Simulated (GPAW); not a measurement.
# Angle-resolved view of bilayer T-TaS2, part 2 of 5

Wanted: the bands by layer, the work function or ionisation potential, and valence spectra of bilayer T-TaS2. The plain 1×1 cell leaves out the charge-density wave that the real sheet forms. Spin–orbit coupling is left out of the bands unless a step names it.

GPAW 26.7.0; DFT, LDA, PAW datasets of GPAW, plane waves, scalar-relativistic.

So far: The starting structure; The crystal that the slab is cut from.

## 3. Relaxation

System of this step: TaS2. The cell holds 6 atoms: 4 S and 2 Ta. Its edges and angles: a = 3.382 Å, b = 3.382 Å, c = 24.380 Å, α = 90.0°, β = 90.0°, γ = 120.0°. It derives from TaS2. How the cell was made: sheets cut from a layered crystal; 2 sheets. Regions: L1, 1 atom (1 S); L2, 1 atom (1 Ta); L3, 1 atom (1 S); rest, 3 atoms (2 S and 1 Ta). Vacuum lies along c.

The cut or typed positions aren't at rest, and spectra shift with geometry, so the relaxation comes first.

The input, run.py:

```python
import json
import numpy as np
from ase import Atoms
from ase.parallel import paropen
from gpaw import GPAW, PW, FermiDirac, Mixer, MixerDif, setup_paths
from ase.constraints import FixAtoms
from ase.optimize import BFGS
from ase.filters import FrechetCellFilter

atoms = Atoms(['S', 'Ta', 'S', 'S', 'Ta', 'S'],
              cell=[[3.381812, 0.0, 0.0], [-1.690906, 2.928736, 0.0], [0.0, 0.0, 24.379711]],
              scaled_positions=[[0.333333, 0.666667, 0.692367], [0.666667, 0.333333, 0.630242], [0.0, 0.0, 0.568072], [0.666667, 0.333333, 0.431928], [0.0, 0.0, 0.369758], [0.333333, 0.666667, 0.307633]],
              pbc=(True, True, True))
params = dict(mode=PW(420),
              xc='LDA',
              kpts={'size': (12, 12, 1), 'gamma': True},
              occupations=FermiDirac(0.05),
              nbands=-8,
              maxiter=200,
              txt='gs.txt',
              mixer=Mixer(0.05, 8, 80))
atoms.calc = calc = GPAW(**params)
opt = BFGS(FrechetCellFilter(atoms, mask=[1, 1, 0, 0, 0, 1]), trajectory='relax.traj', logfile='relax.log')
done = opt.run(fmax=0.03, steps=45)
atoms.get_potential_energy()
ef = calc.get_fermi_level()
nk, ns = len(calc.get_ibz_k_points()), calc.get_number_of_spins()
out = dict(free=atoms.get_potential_energy(force_consistent=True), ef=ef, nel=calc.get_number_of_electrons(), cell=atoms.cell[:], frac=atoms.get_scaled_positions(wrap=False),
           eig=[[calc.get_eigenvalues(k, s) for k in range(nk)] for s in range(ns)], forces=atoms.get_forces(apply_constraint=False), done=bool(done))
out['v'] = calc.get_electrostatic_potential().mean(axis=(0, 1))
with paropen('out.json', 'w') as f:
    json.dump(out, f, default=lambda a: a.tolist())
```

Launch:

```
$ OMP_NUM_THREADS=1 mpirun -n 4 gpaw python run.py > run.log
```

Numbers of over 12 decimals in the logs are rounded to 6 here.

What it wrote:

```text
__  _  _
 | _ |_)|_||  |
 |__||  | ||/\| - 26.7.0

units:  Angstrom and eV
cores:  4
OpenMP: True

Versions:

Paths:

Git-hashes:

OMP_NUM_THREADS: 1

Environment variables:
  GPAW_CPUPY:          False
  GPAW_DEBUG:          False
  GPAW_MPI_BACKEND:    cgpaw
  GPAW_MPI_OPTIONS:    None
  GPAW_NO_C_EXTENSION: False
  GPAW_NO_GPU_MPI:     False
  GPAW_TRACE:          False
  GPAW_USE_GPUS:       False

Input parameters:
  mode=PW(ecut=420.0),
  kpts=MonkhorstPack(size=(12, 12, 1), gamma=True),
  maxiter=200,
  mixer=Pulay(name='pulay', nmaxold=8, beta=0.05, weight=80, sigma=0.015, g_ss=None),
  nbands=-8,
  occupations=Occupations(name='fermi-dirac', width=0.05, fixmagmom=False),
  xc=XC(name='LDA')

Diagonalizing LCAO Hamiltonian
Converting LCAO to pw mode

         S

            Ta

       S

            S

       Ta
         S

Atoms  # Å, Bohr magnetons
|   | symbol |         x |        y |         z |    initial magnetic moments |
|---|--------|-----------|----------|-----------|-----------------------------|
| 0 |      S | -0.000002 | 1.952492 | 16.879707 | ( 0.0000,  0.0000,  0.0000) |
| 1 |     Ta |  1.690908 | 0.976244 | 15.365118 | ( 0.0000,  0.0000,  0.0000) |
| 2 |      S |  0.000000 | 0.000000 | 13.849431 | ( 0.0000,  0.0000,  0.0000) |
| 3 |      S |  1.690908 | 0.976244 | 10.530280 | ( 0.0000,  0.0000,  0.0000) |
| 4 |     Ta |  0.000000 | 0.000000 |  9.014593 | ( 0.0000,  0.0000,  0.0000) |
| 5 |      S | -0.000002 | 1.952492 |  7.500004 | ( 0.0000,  0.0000,  0.0000) |

Unit cell  # Å
| periodic |         x |        y |         z |   lengths |     angles |
|----------|-----------|----------|-----------|-----------|------------|
|      yes |  3.381812 | 0.000000 |  0.000000 |  3.381812 |  90.000000 |
|      yes | -1.690906 | 2.928736 |  0.000000 |  3.381813 |  90.000000 |
|      yes |  0.000000 | 0.000000 | 24.379711 | 24.379711 | 119.999992 |

Number of symmetries: 1
Symmetry operations  # r_c * U_cc + t_c -> r_c
|   | kind |            matrix            |
|---|------|------------------------------|
| 0 |  E   |  1, 0, 0,  0, 1, 0,  0, 0, 1 |

BZ-sampling:
  Number of BZ points: 144
  Number of IBZ points: 74

  Monkhorst-Pack size: [12, 12, 1]
  Monkhorst-Pack shift: [0.041667, 0.041667, 0.0]

K-points  # in reciprocal-cell coordinates
|     |                                coordinates |     weight |
|-----|--------------------------------------------|------------|
|   0 | ( -0.00000000,  -0.00000000,   0.00000000) | 0.00694444 |
|   1 | ( -0.00000000,   0.08333333,   0.00000000) | 0.01388889 |
|   2 | ( -0.00000000,   0.16666667,   0.00000000) | 0.01388889 |
|   3 | ( -0.00000000,   0.25000000,   0.00000000) | 0.01388889 |
|   4 | ( -0.00000000,   0.33333333,   0.00000000) | 0.01388889 |
|   5 | ( -0.00000000,   0.41666667,   0.00000000) | 0.01388889 |
|   6 | ( -0.00000000,   0.50000000,   0.00000000) | 0.00694444 |
|   7 | (  0.08333333,  -0.41666667,   0.00000000) | 0.01388889 |
|   8 | (  0.08333333,  -0.33333333,   0.00000000) | 0.01388889 |
|   9 | (  0.08333333,  -0.25000000,   0.00000000) | 0.01388889 |
| ... |                                            |            |
|  73 | (  0.50000000,   0.50000000,   0.00000000) | 0.00694444 |

Plane wave coefficients: 4761
Cutoff: 420.0 eV

Spin-components: 1 (collinear spins)
Bands:           33
Projectors:      32
Spin-degeneracy: 2
Datatype:        complex128

  Storage: CPU
  Wave functions: 186_021_792 bytes (46_505_448 per core)
  Projectors: 146_562_624 bytes (36_640_656 per core)

Parallelization:
  kpt:    4
  domain: 1
  band:   1

Density:
  Valence electrons: 50.0
  Components: 1
  Grid points: [ 16  16 120]
  Charge: 0.0  # |e|

Potential:
  Grid points: [ 16  16 120]

species:
  S:
    name:    Sulfur
    Z:       16.0
    valence: 6
    core:    10
    charge:  0.0  # [|e|]
    file:    S.LDA.gz
    compensation charges:
      type: gauss
      rc: 0.24  # [Å]
      lmax: 2
    cutoffs:
      filter: 1.77  # [Å]
      core: 1.66  # [Å]
    projectors
    | kind |    occ | energy [eV] | rcut [Å] |
    |------|--------|-------------|----------|
    |   3s |  2.000 |     -17.278 |    0.974 |
    |   3p |  4.000 |      -7.106 |    0.979 |
    |    s |        |       9.933 |    0.974 |
    |    p |        |      20.105 |    0.979 |
    |    d |        |       0.000 |    0.900 |

    Using partial waves for S as LCAO basis

  Ta:
    name:    Tantalum
    Z:       73.0
    valence: 13
    core:    60
    charge:  0.0  # [|e|]
    file:    Ta.LDA.gz
    compensation charges:
      type: gauss
      rc: 0.42  # [Å]
      lmax: 2
    cutoffs:
      filter: 2.36  # [Å]
      core: 3.45  # [Å]
    projectors
    | kind |    occ | energy [eV] | rcut [Å] |
    |------|--------|-------------|----------|
    |   5s |  2.000 |     -72.979 |    1.365 |
    |   6s |  2.000 |      -5.599 |    1.365 |
    |   5p |  6.000 |     -39.590 |    1.349 |
    |   6p |  0.000 |      -1.483 |    1.349 |
    |   5d |  3.000 |      -3.794 |    1.307 |
    |    d |        |      23.417 |    1.307 |

    Using partial waves for Ta as LCAO basis

Reference energy: -891142.974937  # eV

eigensolver:
  PPCG
  Converge bands: occupied
  niter=2

density mixing:
  Pulay-Mixer
  Linear mixing parameters: 0.05
  Old densities: 8
  Fourier metric: weight=80, sigma=0.015

occupation numbers:
  Fermi-Dirac:
    width: 0.0500  # eV

poisson solver:
  ecut: 3360.0  # eV

xc functional:
  name: None

Initialization done in: 2.545 s

convergence criteria:
- Maximum [total energy] change in last 3 cyles: 0.0005 eV / valence electron
- Maximum integral of absolute [dens]ity change: 0.0001 electrons / valence electron
- Maximum integral of absolute [eigenst]ate change: 4e-08 eV^2 / valence electron
maximum number of iterations: 200

SCF iterations
|iter     |     time |      energy | eigst |  dens |
|---------|----------|-------------|-------|-------|
|iter:   1|       0s |  -47.944921 | +0.25 |       |
|iter:   2|       5s |  -47.776496 | -1.24 | -1.11 |
|iter:   3|       9s |  -47.089353 | -1.26 | -1.17 |
|iter:   4|      13s |  -46.941356 | -1.87 | -1.39 |
|iter:   5|      17s |  -46.892561 | -2.45 | -1.53 |
|iter:   6|      21s |  -46.878321 | -2.68 | -1.65 |
|iter:   7|      25s |  -46.905516 | -2.31 | -1.77 |
|iter:   8|      30s |  -46.870617 | -2.35 | -1.98 |
|iter:   9|      34s |  -46.871115 | -3.70 | -2.49 |
|iter:  10|      38s |  -46.871162c| -4.75 | -2.78 |
|iter:  11|      42s |  -46.870621c| -4.08 | -2.79 |
|iter:  12|      46s |  -46.870552c| -4.85 | -3.29 |
|iter:  13|      50s |  -46.870559c| -5.57 | -3.68 |
[...]
file:    S.LDA.gz
    compensation charges:
      type: gauss
      rc: 0.24  # [Å]
      lmax: 2
    cutoffs:
      filter: 1.77  # [Å]
      core: 1.66  # [Å]
    projectors
    | kind |    occ | energy [eV] | rcut [Å] |
    |------|--------|-------------|----------|
    |   3s |  2.000 |     -17.278 |    0.974 |
    |   3p |  4.000 |      -7.106 |    0.979 |
    |    s |        |       9.933 |    0.974 |
    |    p |        |      20.105 |    0.979 |
    |    d |        |       0.000 |    0.900 |

    Using partial waves for S as LCAO basis

  Ta:
    name:    Tantalum
    Z:       73.0
    valence: 13
    core:    60
    charge:  0.0  # [|e|]
    file:    Ta.LDA.gz
    compensation charges:
      type: gauss
      rc: 0.42  # [Å]
      lmax: 2
    cutoffs:
      filter: 2.36  # [Å]
      core: 3.45  # [Å]
    projectors
    | kind |    occ | energy [eV] | rcut [Å] |
    |------|--------|-------------|----------|
    |   5s |  2.000 |     -72.979 |    1.365 |
    |   6s |  2.000 |      -5.599 |    1.365 |
    |   5p |  6.000 |     -39.590 |    1.349 |
    |   6p |  0.000 |      -1.483 |    1.349 |
    |   5d |  3.000 |      -3.794 |    1.307 |
    |    d |        |      23.417 |    1.307 |

    Using partial waves for Ta as LCAO basis

Reference energy: -891142.974937  # eV

eigensolver:
  PPCG
  Converge bands: occupied
  niter=2

density mixing:
  Pulay-Mixer
  Linear mixing parameters: 0.05
  Old densities: 8
  Fourier metric: weight=80, sigma=0.015

occupation numbers:
  Fermi-Dirac:
    width: 0.0500  # eV

poisson solver:
  ecut: 3360.0  # eV

xc functional:
  name: None

Initialization done in: 0.519 s

convergence criteria:
- Maximum [total energy] change in last 3 cyles: 0.0005 eV / valence electron
- Maximum integral of absolute [dens]ity change: 0.0001 electrons / valence electron
- Maximum integral of absolute [eigenst]ate change: 4e-08 eV^2 / valence electron
maximum number of iterations: 200

SCF iterations
|iter     |     time |      energy | eigst |  dens |
|---------|----------|-------------|-------|-------|
|iter:   1|     874s | -286.343747 | +1.63 |       |
[...]
|iter:   6|     895s |  -48.965259 | -1.36 | -1.02 |
|iter:   7|     899s |  -47.233066 | -0.67 | -1.12 |
|iter:   8|     903s |  -47.189743 | -2.18 | -1.54 |
|iter:   9|     907s |  -47.077999 | -2.35 | -1.57 |
|iter:  10|     911s |  -47.088334 | -1.72 | -1.73 |
|iter:  11|     915s |  -47.038551 | -2.96 | -1.79 |
|iter:  12|     919s |  -47.005256 | -2.55 | -1.95 |
|iter:  13|     923s |  -47.005031 | -4.14 | -2.41 |
|iter:  14|     927s |  -47.004963c| -4.73 | -2.43 |
|iter:  15|     931s |  -47.004988c| -5.16 | -2.59 |
|iter:  16|     935s |  -47.005120c| -4.54 | -2.67 |
|iter:  17|     939s |  -47.005012c| -5.31 | -3.15 |
|iter:  18|     943s |  -47.005005c| -6.37 | -3.40 |
|iter:  19|     947s |  -47.005004c| -6.06 | -3.44 |
|iter:  20|     951s |  -47.005003c| -6.73 | -3.69 |
|iter:  21|     955s |  -47.005002c| -7.49c| -3.83 |
|iter:  22|     959s |  -47.005002c| -7.32 | -3.98 |
|iter:  23|     963s |  -47.005002c| -7.65c| -4.26c|

Converged in 23 steps
SCF loop duration: 92.898 s (4.039 s/step)
Energy contributions relative to reference atoms: (reference = -891142.974937)

Energy contributions:
  Kinetic:          45.659723
  Coulomb:         -47.813830
  Zero:             -0.430098
  External:          0.000000
  Xc:              -44.409170
  Entropy:          -0.023254
  Spinorbit:         0.000000
  ----------------------------
  Free energy:     -47.016630
  Extrapolated:    -47.005002

dipole moment: (-32.014387, 18.483257, 0.000218)  # |e|*Ang

Fermi level: 1.176
Eigenvalues  # (at kpt = [-0.000, -0.000, 0.000])
| band index |      eig [eV] | occ [0-2] |
|------------|---------------|-----------|
[...]
|        ... |               |           |
[...]
|         28 |         1.389 |     0.028 |
|         29 |         1.871 |     0.000 |
|         30 |         5.334 |     0.000 |
|         31 |         5.351 |     0.000 |
|         32 |         5.449 |     0.000 |

No gap
No difference between direct/indirect transitions

Stress tensor  # eV/Ang^3
|         x |         y |         z |
|-----------|-----------|-----------|
| -0.000044 | -0.000000 | -0.000000 |
| -0.000000 | -0.000044 | -0.000000 |
| -0.000000 | -0.000000 |  0.004906 |

Stress computation time: 2.729  # s

Forces  # eV/Ang
|        x |        y |        z |
|----------|----------|----------|
| -0.00002 |  0.00018 | -0.10851 |  # S    0
|  0.00033 | -0.00047 | -0.02254 |  # Ta   1
| -0.00032 |  0.00030 |  0.08824 |  # S    2
|  0.00010 | -0.00015 | -0.11546 |  # S    3
| -0.00046 |  0.00048 |  0.01976 |  # Ta   4
|  0.00037 | -0.00034 |  0.13832 |  # S    5

Force computation time: 0.479  # s
Interpolating wave functions to new cell

         S

            Ta

       S

            S

       Ta
         S

Atoms  # Å, Bohr magnetons
|   | symbol |         x |         y |         z |    initial magnetic moments |
|---|--------|-----------|-----------|-----------|-----------------------------|
| 0 |      S |  0.000011 |  1.898754 | 16.712447 | ( 0.0000,  0.0000,  0.0000) |
| 1 |     Ta |  1.644385 |  0.949413 | 15.174538 | ( 0.0000,  0.0000,  0.0000) |
| 2 |      S |  0.000050 | -0.000044 | 13.637950 | ( 0.0000,  0.0000,  0.0000) |
| 3 |      S |  1.644382 |  0.949411 | 10.744053 | ( 0.0000,  0.0000,  0.0000) |
| 4 |     Ta |  0.000029 | -0.000031 |  9.205644 | ( 0.0000,  0.0000,  0.0000) |
| 5 |      S | -0.000045 |  1.898825 |  7.665714 | ( 0.0000,  0.0000,  0.0000) |

Unit cell  # Å
| periodic |         x |        y |         z |   lengths |     angles |
|----------|-----------|----------|-----------|-----------|------------|
|      yes |  3.288791 | 0.000000 |  0.000000 |  3.288791 |  90.000000 |
|      yes | -1.644395 | 2.848174 |  0.000000 |  3.288789 |  90.000000 |
|      yes |  0.000000 | 0.000000 | 24.379711 | 24.379711 | 120.000004 |

Number of symmetries: 1
Symmetry operations  # r_c * U_cc + t_c -> r_c
|   | kind |            matrix            |
|---|------|------------------------------|
| 0 |  E   |  1, 0, 0,  0, 1, 0,  0, 0, 1 |

BZ-sampling:
  Number of BZ points: 144
  Number of IBZ points: 74

  Monkhorst-Pack size: [12, 12, 1]
  Monkhorst-Pack shift: [0.041667, 0.041667, 0.0]

K-points  # in reciprocal-cell coordinates
|     |                                coordinates |     weight |
|-----|--------------------------------------------|------------|
[...]
|   3 | ( -0.00000000,   0.25000000,   0.00000000) | 0.01388889 |
|   4 | ( -0.00000000,   0.33333333,   0.00000000) | 0.01388889 |
|   5 | ( -0.00000000,   0.41666667,   0.00000000) | 0.01388889 |
|   6 | ( -0.00000000,   0.50000000,   0.00000000) | 0.00694444 |
|   7 | (  0.08333333,  -0.41666667,   0.00000000) | 0.01388889 |
|   8 | (  0.08333333,  -0.33333333,   0.00000000) | 0.01388889 |
|   9 | (  0.08333333,  -0.25000000,   0.00000000) | 0.01388889 |
| ... |                                            |            |
|  73 | (  0.50000000,   0.50000000,   0.00000000) | 0.00694444 |

Plane wave coefficients: 4535
Cutoff: 420.0 eV

Spin-components: 1 (collinear spins)
Bands:           33
Projectors:      32
Spin-degeneracy: 2
Datatype:        complex128

  Storage: CPU
  Wave functions: 177_113_376 bytes (44_278_344 per core)
  Projectors: 139_543_872 bytes (34_885_968 per core)

Parallelization:
  kpt:    4
  domain: 1
  band:   1

Density:
  Valence electrons: 50.0
  Components: 1
  Grid points: [ 16  16 120]
  Charge: 0.0  # |e|

Potential:
  Grid points: [ 16  16 120]

species:
  S:
    name:    Sulfur
    Z:       16.0
    valence: 6
    core:    10
    charge:  0.0  # [|e|]
    file:    S.LDA.gz
    compensation charges:
      type: gauss
      rc: 0.24  # [Å]
      lmax: 2
    cutoffs:
      filter: 1.77  # [Å]
      core: 1.66  # [Å]
    projectors
    | kind |    occ | energy [eV] | rcut [Å] |
    |------|--------|-------------|----------|
    |   3s |  2.000 |
```

Run time: 19 min. Hardware: 4 MPI ranks of Arm Neoverse V1, shared host.

Step by step:

```csv
step,energy less that of the first step (eV),largest force (eV/Å),volume (Å³)
1,0.0000,0.3683,241.47
2,-0.0222,0.2559,240.54
3,-0.0706,0.3363,235.90
4,-0.0765,0.3194,235.28
5,-0.1106,0.1418,229.96
6,-0.1118,0.0487,228.53
7,-0.1120,0.0484,228.64
8,-0.1132,0.1197,229.93
9,-0.1139,0.0932,229.34
10,-0.1147,0.0828,229.03
11,-0.1182,0.1237,228.12
12,-0.1228,0.1753,227.65
13,-0.1146,0.3921,226.75
14,-0.1344,0.1383,227.95
15,-0.1377,0.1000,228.37
16,-0.1397,0.0185,229.22
```

```csv
cell as run,before,after,change
a (Å),3.382,3.295,-2.6 %
b (Å),3.382,3.295,-2.6 %
```

The atoms that moved most (Å, along periodic axes as changes of fractional coordinates times the final cell, across vacuum about the mean position):

```csv
atom,dx,dy,dz,length
S4,0.000,0.000,0.242,0.242
S3,0.000,0.000,-0.240,0.240
Ta5,0.000,0.000,0.228,0.228
Ta2,0.000,0.000,-0.228,0.228
S1,0.000,0.000,-0.212,0.212
S6,0.000,0.000,0.211,0.211
```

The relaxed structure:

```xyz
6
Lattice="3.2949 0.0000 0.0000 -1.6475 2.8535 0.0000 0.0000 0.0000 24.3797" Properties=species:S:1:pos:R:3
S     0.0000    1.9023   16.6677
Ta    1.6475    0.9512   15.1374
S     0.0001    0.0000   13.6094
S     1.6474    0.9512   10.7721
Ta    0.0000    0.0000    9.2428
S     0.0000    1.9024    7.7113
```

This step gave:

```
free energy               : -47.02 eV
Fermi energy              : 1.150 eV
work function, upper face : 5.329 eV
work function, lower face : 5.329 eV
```

The relaxation ends with a reported largest force of 0.019 eV/Å.

(Part 2 of 5 ends here.)

[Logs are printed without paths, hosts, clocks, repeated set-up lines and the standing remarks that a program may print on its own settings, such as how far it seeks lower states.]

[Hosts, paths, dates, database ids (printed as entryN), source tags and the programs' standing remarks are cut or masked in the printed files.]

[Maps of the electrostatic potential energy from the unnamed code leave out the sawtooth potential of an applied field or a dipole correction, so their vacuum need not be flat; work functions include it.]
